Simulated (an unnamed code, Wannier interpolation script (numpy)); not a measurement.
# HgSe: Hall response at cheaper and tighter settings, part 2 of 2

Aim: repeat the whole chain for HgSe with tighter settings, and see what each step buys.

unnamed code; PBE, plane waves, spinors with spin–orbit coupling; Wannier interpolation.

So far. Step 5 (SCF on spinors, the unnamed code): Against the run before, the free energy moves by -6.6 meV an atom. Step 6 (Wannier functions): The run wrote the overlaps, projections and energies for the next step.

## (8) The state with spin–orbit coupling, the unnamed code

Level of this step: PBE plane-wave DFT on spinors with spin-orbit coupling, PAW potentials (unnamed code).

The chain is run anew with the self-consistent mesh and the Wannier mesh raised together, so their effects aren't told apart.

File input.yaml:

```yaml
crystal:
  lattice:
    - [0.0, 3.039, 3.039]
    - [3.039, 0.0, 3.039]
    - [3.039, 3.039, 0.0]
  atoms:
    - { symbol: Hg, position: [0.0, 0.0, 0.0] }
    - { symbol: Se, position: [0.25, 0.25, 0.25] }
kpoints:
  mp_grid: { grid: [8, 8, 8] }
  band_path:
    path:
      - [0.0, 0.0, 0.0]
      - [-0.5, -0.5, 0.0]
      - [-0.375, -0.375, 0.25]
      - [-0.375, 0.0, 0.375]
      - [0.0, 0.0, 0.0]
      - [0.0, 0.0, 0.5]
    npoints: 15
scf:
  occupations: { method: fermi_dirac, width: 0.05 }
  n_extra_bands: 4
  max_iter: 120
hamiltonian:
  xc: pbe
magnetization:
  noncollinear: true
  spin_orbit: true
output:
  write_bands: true
  eigenvalues: true
checkpoint:
  write: ck
```

Launch:

```console
$ dft run input.yaml --threads 2 --pin off --max-ram 5120MiB --backend cpu --events-out ev --progress --plain --runs-dir out
```

Numbers of over 12 decimals in the logs are rounded to 6 here.

The program printed:

```text
[...]
Crystal: 2 atoms, lattice volume = 56.133 Å³
Basis set: ecut = 420 eV, 1067 PW (Γ)
Bands: 40, of which v1, the nominal top of the filled ones, is band 36 counted from 1 (35 counted from 0)
Symmetry: 24 space group operations + 24 with time reversal
[...]
k-points: 29 of 512 (time reversal used)
Projection manifold: j_resolved (fully-relativistic pseudo-atomic orbitals)
[...]
--- Band table (eV; the first three rows and the last of 29) ---
  k-point 0: bands = [... 32 lower, 8.7539, 8.7539, 8.9852, 8.9852, 8.9852, 8.9852, 13.3652, 13.3652]
  k-point 1: bands = [... 32 lower, 8.6497, 8.6497, 8.7790, 8.8766, 9.5200, 9.5200, 13.5037, 13.5037]
  k-point 2: bands = [... 32 lower, 8.2854, 8.2854, 8.4053, 8.5413, 9.9564, 9.9564, 14.0086, 14.0086]
  k-point 28: bands = [... 32 lower, 5.9725, 6.2583, 6.4175, 6.5536, 12.4301, 12.6267, 13.9660, 14.0701]
[key lines of the parts left out:]
SCF converged after 7 iterations
Magnetization: |M| = 0.0000 μB,  M = (+0.0000, +0.0000, +0.0000) μB
Free energy (F): -19323.709525 eV
Fermi energy:    9.016177 eV
```

It took 15 s on 2 threads of Arm Neoverse V1, shared host; peak memory 0.62 GiB; 30 s of CPU time.

Numbers from this step:

| Property | Result |
| --- | --- |
| Fermi energy | 9.016 eV |

The run, held to time reversal, converged; its Fermi energy lies at 9.02 eV on this program's zero.

Against the run before, the free energy moves by -3.1 meV an atom.

## (9) Wannier functions

The Wannier step is made anew for this run.

Trial orbitals: Hg 6s, Hg 5d, Se 4s and Se 4p (20 spinor functions). The windows are counted from the Fermi energy of the run before: outer to 10.0 eV above it, frozen to -0.4 eV.

input.yaml, the sections that differ from step 8:

```yaml
kpoints:
  mp_grid: { grid: [8, 8, 8] }
checkpoint:
  read: ck
output:
  wannier:
    kmesh: [5, 5, 5]
    projections:
      - { species: Hg, l: s, shell: 6 }
      - { species: Hg, l: d, shell: 5 }
      - { species: Se, l: s, shell: 4 }
      - { species: Se, l: p, shell: 4 }
    seedname: w
    disentanglement: { window: [-4.74, 19.02], frozen_window: [-4.74, 8.64] }
# crystal, scf, hamiltonian, magnetization: as in step 8
```

The program printed:

```text
[...]
Crystal: 2 atoms, lattice volume = 56.133 Å³
Basis set: ecut = 420 eV, 1067 PW (Γ)
Bands: 40, of which v1, the nominal top of the filled ones, is band 36 counted from 1 (35 counted from 0)
Symmetry: 24 space group operations + 24 with time reversal
[...]
k-points: 29 of 512 (time reversal used)
Projection manifold: j_resolved (fully-relativistic pseudo-atomic orbitals)
[...]
--- Band table (eV; the first three rows and the last of 29) ---
  k-point 0: bands = [... 32 lower, 8.7539, 8.7539, 8.9852, 8.9852, 8.9852, 8.9852, 13.3652, 13.3652]
  k-point 1: bands = [... 32 lower, 8.6497, 8.6497, 8.7790, 8.8766, 9.5200, 9.5200, 13.5037, 13.5037]
  k-point 2: bands = [... 32 lower, 8.2854, 8.2854, 8.4053, 8.5413, 9.9564, 9.9564, 14.0086, 14.0086]
  k-point 28: bands = [... 32 lower, 5.9725, 6.2583, 6.4175, 6.5536, 12.4300, 12.6267, 13.9660, 14.0701]
[key lines of the parts left out:]
SCF converged after 2 iterations
Magnetization: |M| = 0.0000 μB,  M = (+0.0000, +0.0000, +0.0000) μB
Free energy (F): -19323.709525 eV
Fermi energy:    9.016156 eV
```

Run time: 16 s. Hardware: 2 threads; peak memory 0.78 GiB; 29 s of CPU time.

The run wrote the overlaps, projections and energies for the next step.

## (10) Berry-phase sums

The script again builds its own model from the overlaps and sums it.

File berry.in:

```
seed = w
model = projections
fermi_energy = 9.01618
temperature = 100
threads = 2
electrons = 18
meshes = 30 30 30  60 60 60  90 90 90
reduce_mesh = true
outer_window = -4.74 18.96
frozen_window = -4.74 8.89
subspace_iterations = 15
spread_steps = 150
start = atomic
broadening = 0.1
plane = -0.0 -0.5 -0.5  0 1 0  0 0 1
plane_points = 61
node_window = 0.2
node_mesh = 14
bands_file = bands.tsv
path = 0 0 0  -0.5 -0.5 0  -0.375 -0.375 0.25  -0.375 -0 0.375  0 0 0  0 0 0.5
check_window = 0.3
```

Launch:

```console
$ python berry.py berry.in
```

The program printed:

```text
Wannier interpolation of Berry-phase quantities

 bands 47, functions 20, k-points 125 (5 5 5), neighbours 8
 states in the outer window: 28 to 28; frozen: 16 to 18
 subspace: Omega_I = 22.0673 A^2 after 15 iterations; least singular value of the projections 5.74e-01; spread descent 15 steps; share on the trial orbitals 0.9905
 total spread 27.4647 A^2
   n      centre (A)                     spread (A^2)
   1    0.0000    0.0000    0.0000     2.2832
   2    0.0000    0.0000    0.0000     2.2832
   3    0.0000    0.0000    0.0000     0.7665
   4    0.0000    0.0000    0.0000     0.7665
   5    0.0000    0.0000    0.0000     0.8053
   6    0.0000    0.0000    0.0000     0.8053
[...]
sums are averaged over 48 operations of the point group (24 with time reversal)
 Fermi level of the model for 18 electrons at 100 K: 9.0023 eV (-14 meV from the typed one)

 bands on the path within 0.3 eV of the Fermi level: miss against the run's own, r.m.s. 9.8 meV, largest 46 meV (107 levels)
 model ready after 5 s

 anomalous Hall conductivity at the Fermi level (S/cm)
   mesh            T = 0: yz          zx          xy    |  T: yz          zx          xy       seconds   points summed
   30   30   30          0.0         0.0         0.0  |         0.0         0.0         0.0       9.8     27000
   60   60   60          0.0         0.0         0.0  |         0.0         0.0         0.0       3.3      9000
   90   90   90          0.0         0.0         0.0  |         0.0         0.0         0.0       8.8     24375
 mesh 30 30 30: spin Hall z:xy x:yz y:zx     -32.8     -32.8     -32.8; orbital    -249.0    -249.0    -249.0; Nernst   0.000   0.000   0.000
 mesh 60 60 60: spin Hall z:xy x:yz y:zx     -33.4     -33.4     -33.4; orbital    -249.4    -249.4    -249.4; Nernst   0.000   0.000   0.000
 mesh 90 90 90: spin Hall z:xy x:yz y:zx     -33.7     -33.7     -33.7; orbital    -250.1    -250.1    -250.1; Nernst   0.000   0.000   0.000
 largest part removed by the averaging on the shifted mesh 30 30 30 (noise of model and mesh): ahc 3, shc 4, ohc 3

 at the Fermi level, T = 100 K: states below 18.000, density of states 0.011 /eV a cell
[...]
plasma energies xx yy zz (eV):    0.097    0.097    0.097
[...]
spin Hall conductivity ((hbar/e) S/cm); rows current, columns field
   x         0.0        0.0        0.0
             0.0        0.0      -33.7
             0.0       33.7        0.0
   y         0.0        0.0       33.7
             0.0        0.0        0.0
           -33.7        0.0        0.0
   z         0.0      -33.7        0.0
            33.7        0.0        0.0
             0.0        0.0        0.0
 orbital (atom-centred) Hall conductivity ((hbar/e) S/cm); rows current, columns field
   x         0.0        0.0        0.0
             0.0        0.0     -250.1
             0.0      250.1        0.0
   y         0.0        0.0      250.1
             0.0        0.0        0.0
          -250.1        0.0        0.0
   z         0.0     -250.1        0.0
           250.1        0.0        0.0
             0.0        0.0        0.0
[...]
curvature map on 61 x 61 points: largest |Omega| x y z (A^2)        0.6       50.8       53.7

 touching points of neighbouring bands within 0.2 eV: 6 found (1 s; the search isn't exhaustive)
    k (fractional)              lower band  E-EF (eV)  Chern number
  -0.0611  -0.0611  -0.0611       19       0.193 line or unresolved
   0.0054   0.0054   0.0068       18      -0.014 line or unresolved
   0.0000   0.0215   0.0215       17      -0.031 line or unresolved
  -0.0510   0.0000  -0.0510       17      -0.094 line or unresolved
   0.0000  -0.0510  -0.0510       17      -0.094 line or unresolved
  -0.0510  -0.0510   0.0000       17      -0.094 line or unresolved

 done after 29 s
```

Wall time 30 s (2 threads); peak memory 0.22 GiB; 53 s of CPU time.

The frozen window ends too close to the Fermi energy, so its sums are not taken as properties.

This step gave:

* least singular value of the projections: 0.5744
* miss along the path near the Fermi energy, r.m.s.: 0.009819 eV
* miss along the path near the Fermi energy, largest: 0.04555 eV

## (11) Outcome

```json
{"comparison": "none obtained"}
```

What this shows: Fewer than two runs gave values that stand (420 eV, SCF 5×5×5, Wannier 3×3×3: the model missed its limits, 420 eV, SCF 6×6×6, Wannier 4×4×4: the model missed its limits and 420 eV, SCF 8×8×8, Wannier 5×5×5: the model missed its limits), so the series gives no comparison.

[Logs and program files are shortened in this print: banners, set-up blocks, solver, clock and traceback lines can be left out without a mark of their own.]

[Logs are printed without paths, hosts, clocks, repeated set-up lines and the standing remarks that a program may print on its own settings, such as how far it seeks lower states.]

[Hosts, paths, dates, database ids (printed as entryN), source tags and the programs' standing remarks are cut or masked in the printed files.]

[Where a cell is said to come from a database of computed structures, the database is the Materials Project.]

[Lattice constants of own cells that a recipe calls measured were typed without a cited source.]
